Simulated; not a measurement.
# Charge state −1 of Ga_Li in LiF (Fm-3m), part 2 of 2

Wanted: the geometry of Ga_Li at charge −1 in LiF (Fm-3m), and the states that it brings. We take a cell of 54 host atoms with 1 Li taken out and 1 Ga put in.

Plane-wave PAW DFT, PBEsol; relaxation and single points of a defect supercell at fixed charge in a uniform background.

So far: The starting structure; Relaxation, PBEsol.

## Step 3: Single point

Level of this step: plane-wave PAW DFT, PBEsol; single point of a charged defect supercell on the structure relaxed with PBEsol; PAW set soft_1.

The relaxed structure is kept and the sampling changed to a 2×2×2 shifted mesh. This run also reports how far each state near the gap is spread, and the spin density at the nuclei.

The sampling is now a 2×2×2 shifted mesh.

qm1_M1.point/input.yaml

```yaml
crystal:
  checkpoint: "../qm1_M1.relax.run"
  host: checkpoint
total_charge: -1
basis:
  ecutwfc: 420
  xc_grid: 2
hamiltonian:
  xc: pbesol
  pseudopotentials: { kind: paw, paw: { folder: soft_1 }, xc_functional: pbe }
kpoints:
  mp_grid: { grid: [2, 2, 2], shift: [0.5, 0.5, 0.5] }
magnetization:
  spin_polarized: true
  initial_magnetization: 1
  spin_locking: { lock_magnetization: hard }
scf:
  occupations: { method: fermi_dirac, width: 0.01 }
  max_iter: 60
output:
  forces: true
  eigenvalues: true
  charged_corrections:
    epsilon: 2.09
    static_epsilon: 9.46
    defect_position: [0.666667, 0.666667, 0.333333]
  eigenstates: { localisation: true }
  populations: true
  efg: {}
  band_densities: [{ bands: [v1, v1] }, { bands: [c1, c1] }]
  write_density: true
  write_potential: true
  volumetric_format: npy
checkpoint:
  read: "../qm1_M1.relax.run"
  write: "../qm1_M1.point.run"
  compress: false
  write_wavefunctions: false
  write_every: 100000
```

Command:

```console
> dft run input.yaml --threads 4 --pin off --max-ram 7536MiB --backend cpu --events-out ev --progress --plain --runs-dir out
```

Numbers of over 12 decimals in the logs are rounded to 6 here.

Log:

```text
[...]
crystal.checkpoint: the structure is that of <dir>, a `relax` run, at its step 8: its result, under pbesol at a charge of -1 e; 54 atoms read, 0 with a starting moment; crystal.structure_sha256 for this input is
[...]
Crystal: 54 atoms, lattice volume = 434.138 Å³
Basis set: ecut = 420 eV, 8441 PW (Γ), exchange–correlation on 120×120×120 points (8 copies of the dense FFT grid, shifted against one another)
Bands: 195, of which v1, the nominal top of the filled ones, is band 141 counted from 1 (140 counted from 0)
Symmetry: 1 space group operations
[...]
k-points: 4 of 8 (time reversal used)
[...]
Stability of the state it starts from, as read at its close in the collinear treatment: not read negative (Ritz values of 1 − χ₀K, real part plus size of imaginary part, from 1.0 to 1.1, by its mixing steps under no symmetry); [...]
Starting moments: Σ|m| = 1 μB on 54 of 54 sites; this step starts from the density that it was given
[...]
iter 1 solved again at ethr=1.05e-6 eV; its pass at ethr=3.10e-3 eV (dr2=2.96e-3 eV) is discarded
[...]
SCF iter   8: F=-30702.523179 eV  HF=-30702.523179 eV  |F-HF|=3.54e-9  |Δ(HF+E_count)|=   1.28e-9  Δρ=7.61e-7 (↑6.84e-7 ↓7.61e-7)  dr2=4.89e-9  dr2_m=4.16e-11  M=1.000 μB ∫|m|=1.042 μB  ethr=4.22e-12  ⟨swp⟩=5.4  Hψ=5883  notcnv=0
SCF 1 converged in 8 iterations: F = -30702.523179 eV  dr2 = 4.89e-9
[...]
SCF converged after 8 iterations
[...]
Magnetization: 1.0000 μB (141.0000 up, 140.0000 down)
Absolute magnetization: 1.0433 μB (∫|ρ↑−ρ↓|, with the PAW one-centre terms)
[...]
Per-site moments (μB) at R_I (Å): [(0.000383799, 0.726183), (0.000943316, 0.813008), (0.000297984, 0.817638), [... 51 left out ...]
Free energy (F): -30702.523179 eV
[...]
Internal energy: -30702.523179 eV  (E = F + TS)
E sigma→0 (E₀):  -30702.523179 eV
Fermi energy:    9.539778 (↑ 9.657897, ↓ 7.779578) eV
[...]
--- Forces (eV/Å), atoms counted from 1 ---
  atom   1  Li    -0.00175392    -0.00199896    -0.00392370
  atom   2  F      0.00748366     0.00985097    -0.00018168
  [... 12 atoms left out ...]
  atom  15  Li     0.00311506    -0.02494785    -0.01062254
  [... 12 atoms left out ...]
  atom  28  F      0.00286992     0.01365372    -0.02623320
  [... 3 atoms left out ...]
  atom  32  F     -0.00534319    -0.02798372     0.01031822
  [... 1 atom left out ...]
  atom  34  F      0.04238662    -0.00268165    -0.00322243
  [... 4 atoms left out ...]
  atom  39  Li    -0.01780060     0.01584799    -0.01699010
  [... 4 atoms left out ...]
  atom  44  F     -0.02749240    -0.00059329     0.00208893
  [... 1 atom left out ...]
  atom  46  F      0.00830269     0.02710050    -0.01125045
  [... 3 atoms left out ...]
  atom  50  F     -0.00062211    -0.00546125     0.04542897
  atom  51  Ga    -0.00898908     0.00358330    -0.01811765
  [... 1 atom left out ...]
  atom  53  Li    -0.02090198    -0.01862179     0.01156686
  [... 1 atom left out ...]
  max |Σ_I F_I| component: 6.41e-7 eV/Å
--- PAW observables at the nuclei: V_zz in 10²¹ V/m², potentials from the cell's mean, atoms counted from 1 ---
  [... 28 lines on atoms farther from the defect left out ...]
  atom  15  Li V_zz =    -0.049183   η = 0.1831   by run symmetry: allowed
            electrostatic potential = -166.905411 V   contact ρ = 92.994159 e/Å³   contact ρ_s (e/Å³): all electrons +0.085282, valence +0.085021
  [... 24 lines on atoms farther from the defect left out ...]
  atom  28  F  V_zz =    -2.625384   η = 0.0297   by run symmetry: allowed
[...]
atom  32  F  V_zz =    -2.662775   η = 0.0115   by run symmetry: allowed
[...]
atom  34  F  V_zz =    -2.735272   η = 0.0071   by run symmetry: allowed
[...]
atom  39  Li V_zz =    -0.050172   η = 0.1523   by run symmetry: allowed
[...]
atom  44  F  V_zz =    -2.694225   η = 0.0137   by run symmetry: allowed
[...]
atom  46  F  V_zz =    -2.752123   η = 0.0116   by run symmetry: allowed
[...]
atom  50  F  V_zz =    -2.641440   η = 0.0126   by run symmetry: allowed
[...]
atom  51  Ga V_zz =   -25.941763   η = 0.0020   by run symmetry: allowed
[...]
atom  53  Li V_zz =    -0.051818   η = 0.0882   by run symmetry: allowed
[...]
--- Charged-cell corrections in eV (Makov–Payne, q = -1.000 e, ε = 2.090 of the electrons, 9.460 with the ions) ---
[...]
E_corr1          = +1.314032  (monopole, q²α_M/2εL)
  F Makov-Payne    = n/a  (the rows are of the electrons' constant alone; dft place-levels tells what screens the charge)
[...]
--- Band table (eV; the first three rows and the last of 8) ---
[...]
[... further k-points left out ...]
--- Löwdin populations: 54 sites ---
  site symbol       q [e]    m [muB]
     0     Li      2.2233     0.0008
     1      F      7.7224     0.0007
  [... 12 atoms left out ...]
    14     Li      2.2338     0.0154
  [... 12 atoms left out ...]
    27      F      7.6696     0.0185
  [... 3 atoms left out ...]
    31      F      7.6690     0.0195
  [... 1 atom left out ...]
    33      F      7.6735     0.0196
  [... 4 atoms left out ...]
    38     Li      2.2338     0.0154
  [... 4 atoms left out ...]
    43      F      7.6696     0.0195
  [... 1 atom left out ...]
    45      F      7.6744     0.0195
  [... 3 atoms left out ...]
    49      F      7.6715     0.0189
    50     Ga     13.3010     0.6946
  [... 1 atom left out ...]
    52     Li      2.2343     0.0159
  [... 1 atom left out ...]
  spilling = 0.005862 (of n_electrons = 281.000000)
--- Band densities, each state counted as filled ---
  window                                       electrons  max residual (eV)  cut levels
  bands: [v1, v1]                    1.000000 + 1.000000             3.2e-4           0
  bands: [c1, c1]                    1.000000 + 1.000000             2.9e-4           0
```

The job ended after 69 s (4 threads of Arm Neoverse V1, shared host; peak memory 2 GiB; 4.3 min of CPU time).

Under PBEsol at a 2×2×2 shifted mesh the largest force component on this structure is 0.05 eV/Å.

From eigenstates.tsv, first k-point; energies on the run's zero. The participation number counts the atoms that a state is spread over, of 54; bands count from 0.

| spin | band | energy (eV) | occupation | participation | largest share on | share |
| --- | --- | --- | --- | --- | --- | --- |
| down | 134 | 1.497 | 1.00 | 15.2 | F32 | 0.09 |
| down | 135 | 1.550 | 1.00 | 10.7 | F50 | 0.19 |
| down | 136 | 1.561 | 1.00 | 11.3 | F4 | 0.16 |
| down | 137 | 1.579 | 1.00 | 10.2 | F28 | 0.20 |
| down | 138 | 1.590 | 1.00 | 9.5 | F44 | 0.18 |
| down | 139 | 5.506 | 1.00 | 4.2 | Ga51 | 0.45 |
| down | 140 | 9.953 | 0.00 | 9.0 | Ga51 | 0.29 |
| down | 141 | 10.466 | 0.00 | 7.8 | Ga51 | 0.32 |
| down | 142 | 10.483 | 0.00 | 7.8 | Ga51 | 0.32 |
| down | 143 | 10.951 | 0.00 | 43.7 | F6 | 0.05 |
| down | 144 | 11.916 | 0.00 | 48.1 | Li5 | 0.03 |
| up | 135 | 1.515 | 1.00 | 10.3 | F50 | 0.19 |
| up | 136 | 1.526 | 1.00 | 10.3 | F4 | 0.19 |
| up | 137 | 1.541 | 1.00 | 10.9 | F28 | 0.18 |
| up | 138 | 1.549 | 1.00 | 9.9 | F2 | 0.18 |
| up | 139 | 5.161 | 1.00 | 4.5 | Ga51 | 0.43 |
| up | 140 | 9.015 | 1.00 | 7.8 | Ga51 | 0.32 |
| up | 141 | 10.276 | 0.00 | 7.6 | Ga51 | 0.32 |
| up | 142 | 10.299 | 0.00 | 7.6 | Ga51 | 0.32 |
| up | 143 | 10.923 | 0.00 | 43.6 | F6 | 0.05 |
| up | 144 | 11.875 | 0.00 | 47.1 | F26 | 0.04 |
| up | 145 | 12.011 | 0.00 | 42.2 | F52 | 0.04 |

Under PBEsol at the first k-point of a 2×2×2 shifted mesh, the highest filled state is spin up, spread over 8 of 54 atoms, and the lowest empty one, 0.94 eV above it, is spin down, spread over 9 of 54 atoms.

Valence electrons by atom (Löwdin), nearest atoms first, with the excess over far atoms of the same element, which can also hold differences between inequivalent host sites (the log counts sites from 0):

| atom | distance from the centre (Å) | electrons | excess |
| --- | --- | --- | --- |
| Ga51 | 0.03 | 13.301 | - |
| F50 | 2.33 | 7.672 | -0.050 |
| F34 | 2.33 | 7.673 | -0.048 |
| F32 | 2.34 | 7.669 | -0.053 |
| F28 | 2.34 | 7.670 | -0.052 |
| F46 | 2.34 | 7.674 | -0.048 |
| F44 | 2.34 | 7.670 | -0.052 |
| Li39 | 2.79 | 2.234 | 0.011 |

The largest moments in the atoms' spheres: Ga51 0.13, F34 0.02, F32 0.02, F46 0.02, F44 0.02, F50 0.02 μB.

Contact couplings A = (2/3) μ0 ge μB gN μN ρs / (2S h), for each element's most abundant magnetic isotope:

| atom | isotope | distance from the centre (Å) | contact spin density (e/Å³) | A (MHz) |
| --- | --- | --- | --- | --- |
| F34 | 19F | 2.33 | 0.719 | 448.3 |
| F46 | 19F | 2.34 | 0.715 | 445.6 |
| F50 | 19F | 2.33 | 0.682 | 425.0 |
| F32 | 19F | 2.34 | 0.673 | 419.3 |
| F44 | 19F | 2.34 | 0.671 | 418.2 |
| F28 | 19F | 2.34 | 0.625 | 389.6 |
| Ga51 | 69Ga | 0.03 | -1.85 | -295.6 |
| F26 | 19F | 3.51 | 0.469 | 292.5 |
| F52 | 19F | 3.49 | 0.396 | 247.1 |
| Li49 | 7Li | 2.81 | 0.100 | 25.9 |

Spin density in the ac plane at fractional y = 0.667, through the centre, with atoms of Li and Ga within 0.45 Å of it.

Values in units of 1e-2 e/Å³, 13 rows by 16 columns, each cell a mean:
```
 0.0  0.0  0.0  0.0  0.0  0.0  0.0  0.0  0.0  0.0  0.3  0.4  0.0  0.0  0.0  0.0
 0.0  0.0  0.0  0.0  0.0  0.0  0.0  0.0  0.0  0.0  0.0  0.0  0.0  0.0  0.0  0.0
 0.0  0.0  0.0  0.0  0.0  0.0  0.0  0.0  0.0  0.0  0.0  0.0  0.0  0.0  0.0  0.0
 0.0  0.0  0.0  0.0  0.0  0.0  0.0  0.0  0.0  0.1  0.4  0.1  0.0  0.0  0.0  0.0
 0.0  0.0  0.0  0.0  0.0  0.0  0.0  0.1  0.2  0.4  0.6  0.3  0.0  0.0  0.0  0.0
 0.0  0.0  0.0  0.0  0.0  0.0  0.0  0.0  0.3  1.4  2.5  2.1  1.0  0.2  0.0  0.0
 0.0  0.0  0.0  0.0  0.0  0.1  0.2  0.1 -0.1  1.6  5.3  6.2  3.8  1.5  0.4  0.0
 0.0  0.0  0.0  0.0  0.1  0.2  0.9  1.7  1.4  0.0  3.3  8.8  8.2  4.2  1.5  0.2
 0.6  0.1  0.0  0.0  0.3  0.6  1.2  3.6  6.1  4.6  4.5  4.2  6.8  5.4  2.6  0.7
 0.1  0.1  0.0  0.0  0.0  0.0  0.5  2.6  5.9  9.4  6.6  1.1  0.7  2.1  1.6  0.6
 0.1  0.0  0.0  0.0  0.0  0.0  0.1  0.8  2.5  5.3  6.9  4.1  0.5 -0.1  0.2  0.2
 0.1  0.0  0.0  0.0  0.0  0.0  0.0  0.1  0.5  1.6  2.8  2.5  1.0  0.1  0.0  0.0
 0.0  0.0  0.0  0.0  0.0  0.0  0.0  0.0  0.0  0.1  0.6  0.6  0.5  0.2  0.0  0.0
```
Columns run along a (8.5 Å), rows up along c (8.5 Å). Atoms in or near the plane, at fractional coordinates: Li at (0.01, 0.99), Li at (0.00, 0.33), Li at (0.00, 0.67), Li at (0.33, 0.00), Li at (0.34, 0.33), Li at (0.33, 0.67), Li at (0.67, 0.00), Ga at (0.67, 0.33), Li at (0.67, 0.66).

Valence density in the ac plane at fractional y = 0.667, through the centre, with atoms of Li and Ga within 0.45 Å of it. It is the smooth field of the valence electrons, not physical close to the nuclei.

Ten steps, logarithmic in the rise over the least value, from '_' (0 e/Å³) to '@' (29 e/Å³), each cell a mean:
```
**++..________==**==__________--**==__________--
::--____________::::____________::::____________
________________________________________________
________________________________________________
________________________________________________
______________..________________________________
==..________--++==__________::==--__________::==
**==________::****--________::****--________::**
**==..________==++==__________==**==__________==
::::____________....____________::::____________
________________________________________________
________________________________________________
__________________________........______________
__________________________..----::..____________
--__________::====________::++##**--..______::++
**--________::****==______..++@@@@**::..____::**
**==__________==**==______..--##@@##--..______==
::::____________::::________..--++++--..________
______________________________..::::....________
________________________________________________
________________________________________________
______________..______________..________________
--..________::====__________::++==..________..==
**==________::****==________::****==________..++
```
Columns run along a (8.5 Å), rows up along c (8.5 Å). Atoms in or near the plane, at fractional coordinates: Li at (0.01, 0.99), Li at (0.00, 0.33), Li at (0.00, 0.67), Li at (0.33, 0.00), Li at (0.34, 0.33), Li at (0.33, 0.67), Li at (0.67, 0.00), Ga at (0.67, 0.33), Li at (0.67, 0.66).

Electrostatic potential energy in the ac plane at fractional y = 0.667, through the centre, with atoms of Li and Ga within 0.45 Å of it. With pseudopotentials it is smooth inside the atoms' cores, unlike the true potential.

Values in eV, 13 rows by 16 columns, each cell a mean:
```
-21  -9   6   7   0 -16 -13   4   8   5 -11 -17   0   7   7  -5
  4   4   6   8   7   6   4   6   8   8   7   4   5   8   8   7
  7   8   7   6   4   6   8   8   7   5   6   7   8   7   6   5
-11   4   7   4 -15 -17   1   8   6  -5 -17  -4   7   7   0 -17
-25  -6   7   7  -6 -23 -12   5   7   0 -22 -22   1   7   5 -13
 -1   1   7   8   7   2   1   6   8   7   3  -3   3   7   8   5
  7   8   8   7   7   7   8   7   6   3   5   7   8   8   7   7
 -2   7   8   5  -6  -7   4   7   2   1   4   2   7   8   1 -10
-24  -2   7   6 -11 -27 -13   5   5   3   8   8   1   7   2 -21
-10  -2   6   8   5  -6  -8   4   8   4   3   5  -1   5   7   1
  7   7   8   8   8   7   7   7   8   8   6   3   3   6   8   8
  4   8   8   5   0   1   7   8   7   2  -1   5   8   7   5   1
-20   0   7   5 -14 -24  -6   7   7  -6 -25 -14   4   8   2 -19
```
Columns run along a (8.5 Å; values clipped at the 3rd and 97th percentile), rows up along c (8.5 Å). Atoms in or near the plane, at fractional coordinates: Li at (0.01, 0.99), Li at (0.00, 0.33), Li at (0.00, 0.67), Li at (0.33, 0.00), Li at (0.34, 0.33), Li at (0.33, 0.67), Li at (0.67, 0.00), Ga at (0.67, 0.33), Li at (0.67, 0.66).

From the caveats of place-levels on the PBEsol run of this state at a 2×2×2 shifted mesh, each cut to its opening words:

- charge −1 (1 μB): its alignment with the host at atomic sites is doubtful: the cell is too small to show whether the defect's potential has decayed: take a larger one

## Step 4: What came out

```json
{
 "charge": "−1",
 "total moment": "1.00 μB, locked in the input",
 "energy gained in the first finished relaxation of this state as set up": "4.73 eV, from the randomly displaced start",
 "largest displacement from the ideal sites": "0.38 Å",
 "neighbours of Ga51": "F 2.32, F 2.32, F 2.32, F 2.34, F 2.35, F 2.36 Å",
 "correction by place-levels, image charge and alignment (PBEsol)": "-0.08 eV",
 "move of Ga51 off its site": "0.03 Å",
 "highest filled state at the first k-point": "spin up, spread over 8 of 54 atoms",
 "lowest empty state at the first k-point": "0.94 eV above it, spin down, spread over 9 of 54 atoms",
 "largest contact hyperfine coupling": "448 MHz (19F, F34)"
}
```

What this shows: At charge −1 the cell relaxes by 4.73 eV from its start (a figure that depends in part on that start) in its first finished relaxation; after the last one (PBEsol) atoms stand up to 0.38 Å from the ideal sites; at the first k-point the highest filled state is spread over 8 of 54 atoms and the lowest empty one lies 0.94 eV above it. place-levels (PBEsol) holds charge −1 at 1 μB, and puts (0/−1) at 8.49 eV above the valence top, with a gap of 9.06 eV. The energy fell by 4.725 eV from the randomly displaced start; against the sites as typed, F44 ends farthest off, by 0.38 Å, once the mean shift is taken out. Against a neutral run at the same places, place-levels reads the difference in charge as narrow (0.93 Å where it is widest against the cell, wide from 1.20 Å); the carrier so read can be that of either run. Limits: the images are only 8.5 Å apart; PBEsol makes the gap too small and tends to spread out bound carriers.

[Logs are printed without paths, hosts, clocks, repeated set-up lines and the standing remarks that a program may print on its own settings, such as how far it seeks lower states.]

[Hosts, paths, dates, database ids (printed as entryN), source tags and the programs' standing remarks are cut or masked in the printed files.]

[A defect's name tells the site on which it was built; relaxed atoms can leave that site.]

[For some hosts the program warned that the k-mesh of the response run may be too coarse for force constants and the static dielectric constant; such warnings are not shown here.]
